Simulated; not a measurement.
# From LDA to G0W0: LiMgN (Pnma), part 2 of 2

How far does one-shot GW move the LDA gap of LiMgN (Pnma)?

LDA, then G0W0 on it, plane waves, PAW. Known limits of the many-body steps: finite bands, screening cutoff and k mesh; no spin-orbit coupling in G0W0.

So far. Step 2 (The LDA band structure): Over mesh and path the gap is 2.347 eV, direct, at k = Γ.

In doubt: masses and optical values from hybrid runs of this build are listed as unsure (in some of the runs), which bears on the screening that GW takes from such a start.

### 3. The quasiparticle correction

G0W0 replaces the xc potential by a self-energy built once from the orbitals of the start. Levels are corrected in the window of bands that the input names, at points of the mesh.

This step: G0W0 on LDA, plane waves, PAW.

The input, input.yaml:

```yaml
crystal:
  lattice:
    - [7.1586, 0.0, 0.0]
    - [0.0, 3.50691, 0.0]
    - [0.0, 0.0, 5.01424]
  atoms:
    - { symbol: Li, position: [0.0948, 0.25, 0.5281] }
    - { symbol: Li, position: [0.4052, 0.75, 0.0281] }
    - { symbol: Li, position: [0.5948, 0.25, 0.9719] }
    - { symbol: Li, position: [0.9052, 0.75, 0.4719] }
    - { symbol: Mg, position: [0.1442, 0.25, 0.0203] }
    - { symbol: Mg, position: [0.3558, 0.75, 0.5203] }
    - { symbol: Mg, position: [0.6442, 0.25, 0.4797] }
    - { symbol: Mg, position: [0.8558, 0.75, 0.9797] }
    - { symbol: "N", position: [0.3792, 0.25, 0.269] }
    - { symbol: "N", position: [0.1208, 0.75, 0.769] }
    - { symbol: "N", position: [0.8792, 0.25, 0.231] }
    - { symbol: "N", position: [0.6208, 0.75, 0.731] }
kpoints:
  mp_grid: { grid: [2, 4, 4] }
hamiltonian:
  xc: lda
scf:
  occupations: { method: fixed }
gw:
  n_empty_bands: 690
  ecut_chi: 180.0
  qp_bands: [v4, c4]
  qp_kpoints: band_edges
  screening: { model: contour_deformation }
```

The run is started by

```console
dft run input.yaml --threads 3 --pin off --max-ram 92160MiB --backend cuda --events-out ev --progress --plain --runs-dir out --devices 1 --max-vram 13GiB
```

Numbers of over 12 decimals in the logs are rounded to 6 here.

What it wrote:

```text
GPUs: using 1 of 1 available (devices: 1).
[...]
GPU FFT provider: cuFFT
GPU libraries: cuBLAS 13.8.2, cuFFT 12.4.0, cuSOLVER 12.3.4
Crystal: 12 atoms, lattice volume = 125.880 Å³
Basis set: ecut = 420 eV, 2469 PW (Γ)
Bands: 48, of which v1, the nominal top of the filled ones, is band 36 counted from 1 (35 counted from 0)
Symmetry: 8 space group operations
[...]
k-points: 18 of 32
[...]
GPU buffer pool allocated for 41472 grid points (all kernels)
[...]
SCF iter   1: F=—  HF=-9917.791338 eV  |F-HF|=—  |Δ(HF+E_count)|=         —  Δρ=1.08e-2  dr2=1.25e-1  ethr=1.77e-3  ⟨swp⟩=4.7  Hψ=2914  notcnv=0  defer=162
[...]
SCF iter   7: F=-9917.724787 eV  HF=-9917.724787 eV  |F-HF|=2.29e-10  |Δ(HF+E_count)|=   2.40e-8  Δρ=1.58e-6  dr2=3.33e-9  ethr=1.39e-10  ⟨swp⟩=11.1  Hψ=3691  notcnv=0
SCF 1 converged in 7 iterations: F = -9917.724787 eV  dr2 = 3.33e-9
[...]
NSCF: frozen V_eff on 18 k-points
the band table was solved once the SCF had ended and its energy, with any forces and stress, was formed, with the checks that follow a solve (3127 applications of the Hamiltonian). They found nothing against the state; the energy, forces and stress were not computed again (output.eigenvalues in the input reference)
[...]
G₀W₀ screening: q 1/18
[... further progress lines ...]
SCF converged after 7 iterations
Free energy (F): -9917.724787 eV
[...]
Internal energy: -9917.724787 eV  (E = F + TS)
E sigma→0 (E₀):  -9917.724787 eV
Fermi energy:    5.729095 eV
[...]
--- Band table (eV; the first three rows and the last of 18) ---
  k-point 0: bands = [... 32 lower, 5.3813, 5.6470, 5.6475, 5.7291, 8.0697, 8.0962, 11.1716, 11.3609, ... 8 higher]
  k-point 1: bands = [... 32 lower, 5.2078, 5.3637, 5.4035, 5.4928, 8.6522, 8.9595, 11.3440, 11.7789, ... 8 higher]
  k-point 2: bands = [... 32 lower, 5.2998, 5.2998, 5.3741, 5.3741, 9.5812, 9.5812, 11.7009, 11.7009, ... 8 higher]
  k-point 17: bands = [... 32 lower, 4.8504, 4.8504, 4.8504, 4.8504, 11.0319, 11.0319, 11.0319, 11.0319, ... 8 higher]
--- G₀W₀: contour deformation, 7 samples at zero and on the imaginary axis and 1 off it, 32 q-points, 690 empty bands' worth ---
  eigenvalues of the whole cell's RPA ε∞ on this k-mesh (on a slab, of 1 + 4πα/V) = 4.8320, 5.0369, 5.3636; static W/v taken at q = 0 is 0.195036
  bands read: the sum over 726 bands ends inside a degenerate multiplet in 3 slots, whose members it reads at an even weight; the widest, k=15: bands 725 to 728 (counted from 1) at 2/4 each
  gw.qp_kpoints: band_edges: 14 of 18 stored k-points solved, in 1 pass; an edge of the gap read off the rows below is read off those points alone
    valence top: of the k-points left out ik 5 came nearest to being solved in a further pass, in band 35 (counted from 1, as in the quasiparticle table): it holds the edge there only if its correction is more favourable than any solved in that band by at least 0.541 eV; those differ by 0.079 eV
    conduction bottom: of the k-points left out ik 12 came nearest to being solved in a further pass, in band 37 (counted from 1, as in the quasiparticle table): it holds the edge there only if its correction is more favourable than any solved in that band by at least 1.537 eV; those differ by 0.212 eV
    ik  band        ε_KS         Σx   Σc(E_QP)       V_xc       Z   E_QP_lin       E_QP  E_QP is
     0    33      5.3813   -20.1892     2.9954   -16.4609  0.7322     4.6377     4.6484  root
     0    34      5.6470   -20.1993     2.7921   -16.7185  0.7342     4.9495     4.9583  root
     0    35      5.6475   -20.1224     2.7771   -16.6557  0.7348     4.9492     4.9580  root
     0    36      5.7291   -20.3281     2.8730   -16.7488  0.7346     5.0135     5.0228  root
     0    37      8.0697    -5.0210    -3.7291    -9.2497  0.8007     8.5726     8.5694  root
     0    38      8.0962    -8.5142    -3.5923   -12.6176  0.7850     8.6105     8.6073  root
     0    39     11.1716    -8.1550    -4.5654   -13.4492  0.7459    11.9128    11.9003  root
     0    40     11.3609    -6.6450    -4.5515   -11.8551  0.7554    12.0295    12.0194  root
     1    33      5.2078   -20.0359     3.0432   -16.2559  0.7308     4.4599     4.4711  root
     1    34      5.3637   -20.1908     3.0060   -16.4515  0.7320     4.6196     4.6305  root
     1    35      5.4035   -19.9710     2.8569   -16.4051  0.7330     4.6847     4.6945  root
     1    36      5.4928   -20.1027     2.9308   -16.4485  0.7334     4.7592     4.7695  root
     1    37      8.6522    -5.5540    -3.8243    -9.9127  0.7935     9.1906     9.1866  root
     1    38      8.9595    -9.3367    -3.6428   -13.5526  0.7735     9.5370     9.5325  root
     1    39     11.3440    -7.8287    -4.6334   -13.2061  0.7510    12.1007    12.0880  root
     1    40     11.7789    -6.8166    -4.7187   -12.2124  0.7490    12.4667    12.4560  root
     2    33      5.2998   -20.1451     3.0273   -16.3830  0.7313     4.5541     4.5651  root
     2    34      5.2998   -20.1451     3.0273   -16.3830  0.7313     4.5541     4.5651  root
     2    35      5.3741   -19.8852     2.8724   -16.2954  0.7328     4.6467     4.6568  root
     2    36      5.3741   -19.8852     2.8724   -16.2954  0.7328     4.6467     4.6568  root
     2    37      9.5812    -7.7502    -3.9529   -12.3199  0.7731    10.2042    10.1980  root
     2    38      9.5812    -7.7502    -3.9529   -12.3199  0.7731    10.2042    10.1980  root
     2    39     11.7009    -7.3097    -4.6560   -12.7459  0.7724    12.4932    12.4812  root
     2    40     11.7009    -7.3097    -4.6560   -12.7459  0.7724    12.4932    12.4812  root
     3    33      4.5832   -19.4107     3.1253   -15.4988  0.7276     3.7823     3.7967  root
     3    34      4.8908   -19.0479     2.9190   -15.3599  0.7305     4.1091     4.1219  root
     3    35      5.2017   -19.7415     2.9280   -16.0854  0.7319     4.4629     4.4737  root
     3    36      5.6048   -20.2564     2.8275   -16.7365  0.7335     4.9034     4.9124  root
     3    37      9.4915    -6.6228    -3.9253   -11.1405  0.7808    10.0893    10.0839  root
     3    38      9.5176    -9.0412    -3.8568   -13.5208  0.7714    10.1461    10.1403  root
     3    39      9.5229    -5.8372    -3.9736   -10.3776  0.7865    10.0948    10.0898  root
     3    40      9.6577    -6.0375    -3.9733   -10.5691  0.7840    10.2209    10.2160  root
     4    33      4.8105   -19.7360     3.0790   -15.9018  0.7287     4.0427     4.0553  root
     4    34      4.9104   -19.0971     2.9187   -15.4265  0.7305     4.1463     4.1585  root
     4    35      5.4469   -20.0723     2.8940   -16.4662  0.7332     4.7249     4.7348  root
     4    36      5.4774   -20.1049     2.8596   -16.5384  0.7329     4.7610     4.7706  root
     4    37      9.8752    -8.3820    -4.0634   -13.1118  0.7726    10.5486    10.5415  root
     4    38      9.9576    -6.0233    -4.1230   -10.7501  0.7808    10.5675    10.5614  root
     4    39     10.0032    -6.7044    -4.1046   -11.4256  0.7756    10.6262    10.6198  root
     4    40     10.2121    -5.8350    -4.1710   -10.5948  0.7800    10.8066    10.8008  root
[...]
14    37     11.0224    -7.5876    -4.4734   -12.7643  0.7547    11.7365    11.7256  root
    14    38     11.0224    -7.5876    -4.4734   -12.7643  0.7547    11.7365    11.7256  root
    14    39     11.5093    -7.2965    -4.6266   -12.5943  0.7474    12.1919    12.1805  root
    14    40     11.5093    -7.2965    -4.6266   -12.5943  0.7474    12.1919    12.1805  root
    15    33      4.5559   -18.9091     3.0032   -15.1368  0.7281     3.7732     3.7869  root
    15    34      4.5559   -18.9091     3.0032   -15.1368  0.7281     3.7732     3.7869  root
    15    35      4.5559   -18.9091     3.0032   -15.1368  0.7281     3.7732     3.7869  root
    15    36      4.5559   -18.9091     3.0032   -15.1368  0.7281     3.7732     3.7869  root
    15    37      9.4946    -6.0841    -3.9445   -10.5963  0.7851    10.0672    10.0623  root
    15    38      9.4946    -6.0841    -3.9445   -10.5963  0.7851    10.0672    10.0623  root
    15    39      9.4946    -6.0841    -3.9445   -10.5963  0.7851    10.0672    10.0623  root
    15    40      9.4946    -6.0841    -3.9445   -10.5963  0.7851    10.0672    10.0623  root
```

The job ended after 75 s (1 × NVIDIA H100 80GB HBM3 (shared by 6 runs) with 3 threads of AMD EPYC 7R13 (Zen 3), shared host; peak memory 2.9 GiB).

This step gave:

```
bands summed                                    : 726
RPA ε∞ on this mesh (eigenvalues)               : 4.832, 5.037, 5.364
plane waves in the screening matrix             : 699
q-points in the mesh                            : 32
G0W0 gap over the corrected points              : 3.547 eV
k of the valence top                            : 0, 0, 0
k of the conduction bottom                      : 0, 0, 0
starting gap on the mesh                        : 2.341 eV
Z at the valence top                            : 0.7346
Z at the conduction bottom                      : 0.8007
least direct G0W0 gap over the corrected points : 3.547 eV
```

Over 14 of 18 irreducible mesh points the G0W0 gap is 3.547 eV, direct, at k = Γ. The LDA gap of this run on the mesh is 2.341 eV. The two states that bound the G0W0 gap lie that far apart at the start, so the correction of the gap is 3.547 − 2.341 = +1.206 eV. The start of this run differs from the step before in mesh (4×6×6 and 2×4×4).

Labels follow the order of the start: v1 is the top filled band, c1 the lowest empty one; levels that stay degenerate share a row, the window can cut a multiplet, doubted levels are not marked in this list, bands outside the window were not corrected, and the list may be a part of the corrected levels. Levels before and after the correction, in eV, zero at the valence-band top of each column:

|  | conduction bottom | valence top |
| --- | --- | --- |
| Kohn-Sham | 2.34 | 0.00 |
| G0W0 | 3.55 | 0.00 |

|  | level | occupation | energy (eV) |
| --- | --- | --- | --- |
| Kohn-Sham | Γ v4 | 2 | -0.348 |
| Kohn-Sham | Γ v3-v2 | 2 | -0.082 |
| Kohn-Sham | Γ v1 | 2 | 0.000 |
| Kohn-Sham | Γ c1 | 0 | 2.341 |
| Kohn-Sham | Γ c2 | 0 | 2.367 |
| Kohn-Sham | Γ c3 | 0 | 5.442 |
| Kohn-Sham | Γ c4 | 0 | 5.632 |
| G0W0 | Γ v4 | 2 | -0.374 |
| G0W0 | Γ v3-v2 | 2 | -0.064 |
| G0W0 | Γ v1 | 2 | 0.000 |
| G0W0 | Γ c1 | 0 | 3.547 |
| G0W0 | Γ c2 | 0 | 3.584 |
| G0W0 | Γ c3 | 0 | 6.877 |
| G0W0 | Γ c4 | 0 | 6.997 |

The parts of the quasiparticle energy for the two states that bound the G0W0 gap, in eV on the run's own scale (QP = start + Σx + Σc − Vxc, with Σc at the quasiparticle energy):

| edge | k | band | start | Σx | Σc | Vxc | Z | QP |
| --- | --- | --- | --- | --- | --- | --- | --- | --- |
| valence top | Γ | 36 | 5.729 | −20.328 | 2.873 | −16.749 | 0.735 | 5.023 |
| conduction bottom | Γ | 37 | 8.070 | −5.021 | −3.729 | −9.250 | 0.801 | 8.569 |

### 4. The runs together

Each gap is the least one over the points named; times are wall times on shared hosts, not benchmarks. A G0W0 time includes the run's own self-consistent start. Rows marked * are further runs, not shown as steps, whose inputs differ from the G0W0 step on the same start in the columns given; solver thresholds can differ too.

| level | mesh | files, cutoff | bands summed, screening | points | gap (eV) | valence top | conduction bottom | least direct gap (eV) | time |
| --- | --- | --- | --- | --- | --- | --- | --- | --- | --- |
| LDA | 4×6×6 | soft_2 PAW, 420 eV | - | mesh and path | 2.347 | Γ | Γ | 2.347 | 7.9 s |
| G0W0@LDA* | 2×4×4 | soft_2 PAW, 420 eV | 149, 54 eV | 14 of 18 irreducible mesh points | 3.070 | Γ | Γ | 3.070 | 18 s |
| G0W0@LDA* | 2×4×4 | soft_2 PAW, 420 eV | 356, 108 eV | 14 of 18 irreducible mesh points | 3.346 | Γ | Γ | 3.346 | 21 s |
| G0W0@LDA | 2×4×4 | soft_2 PAW, 420 eV | 726, 180 eV | 14 of 18 irreducible mesh points | 3.547 | Γ | Γ | 3.547 | 75 s |
| G0W0@LDA* | 2×4×2 | soft_2 PAW, 420 eV | 356, 108 eV | 11 of 12 irreducible mesh points | 3.302 | Γ | Γ | 3.302 | 14 s |
| G0W0@LDA* | 2×4×4 | soft_2 PAW, 420 eV | 726, 180 eV, plasmon pole | 14 of 18 irreducible mesh points | 3.465 | Γ | Γ | 3.465 | 90 s |

### 5. Results

| Property | Result |
| --- | --- |
| LDA gap over mesh and path | 2.347 eV, direct, at k = Γ |
| G0W0@LDA gap over 14 of 18 irreducible mesh points | 3.547 eV, direct, at k = Γ |
| GW settings | 2×4×4 mesh, 690 empty bands, screening to 180 eV |
| known limits | finite bands, screening cutoff and k mesh; no spin-orbit coupling in G0W0 |

**Reading.** Over 14 of 18 irreducible mesh points the G0W0 gap is 3.547 eV, direct, at k = Γ. The LDA gap of this run on the mesh is 2.341 eV. The two states that bound the G0W0 gap lie that far apart at the start, so the correction of the gap is 3.547 − 2.341 = +1.206 eV. The valence state moves by 5.023 − 5.729 = −0.706 eV and the conduction state by 8.569 − 8.070 = +0.499 eV, on the run's own scale; with 149 bands the edge states move by −0.052 and +0.677 eV, so the split between the edges depends on the bands and cutoff. Both edges that LDA shows over mesh and path lie at k points where levels were corrected. Levels at other points were not corrected, so a lower G0W0 gap elsewhere in the zone is not ruled out. From 149 bands and 54 eV to 726 bands and 180 eV the gap moves by 3.547 − 3.070 = +0.477 eV (rung by rung 3.070, 3.346, 3.547 eV); bands and screening cutoff rise together, so their parts are not told apart. A line in one over the bands through the two highest rungs gives 3.547 + (3.547 − 3.346) × 356 / (726 − 356) = 3.740 eV, and through the pair below 3.346 + (3.346 − 3.070) × 149 / (356 − 149) = 3.545 eV. Carried level by level, other states would bound the gap (3.714 eV), so the limit is not known. With the 2×4×2 mesh in place of the 2×4×4 mesh and all else as in the G0W0@LDA row with 356 bands, the gap differs by 3.302 − 3.346 = −0.044 eV, and that of the start by 2.341 − 2.341 = +0.000 eV. With the plasmon pole model in place of the contour deformation model and all else as in the G0W0@LDA row with 726 bands, the gap differs by 3.465 − 3.547 = −0.082 eV. G0W0 on other starts in this series, not shown as steps and not all at these settings: 4.081 eV on HSE06 (2×4×4, soft_2 PAW, 726 bands, 180 eV) and 4.312 eV on PBE0 (2×4×4, soft_2 PAW, 726 bands, 180 eV). The G0W0 runs are scalar-relativistic. G0W0@LDA runs of this series with other atomic data on the same mesh, not shown as steps, give 3.640 eV (hard PAW, 870 eV, 1059 bands, screening to 234 eV); where bands and cutoffs differ too, the part of the files is not isolated.

[Paths, hosts, dates, memory and timing lines, banners, echoed tables and standing remarks are left out of the program output.]

[Logs are printed without paths, hosts, clocks, repeated set-up lines and the standing remarks that a program may print on its own settings, such as how far it seeks lower states.]

[Runs of the session that timed out or met a known fault of the program may be left out.]

[Cells called generated may have been cut or substituted from an entry of the Crystallography Open Database or the Materials Project.]

[Hosts, paths, dates, database ids (printed as entryN), source tags and the programs' standing remarks are cut or masked in the printed files.]

[Where an RPA ε∞ is given, it is that of the G0W0 mesh and is not shown converged in it. Names of k-points follow the symmetry that the program found, which can be lower than the space group named. Band edges on a path are those of the sampled points; other points can move an edge, and change direct to indirect where valleys lie close.]

[Hybrid gaps are those of their k-mesh and are not shown converged in it.]
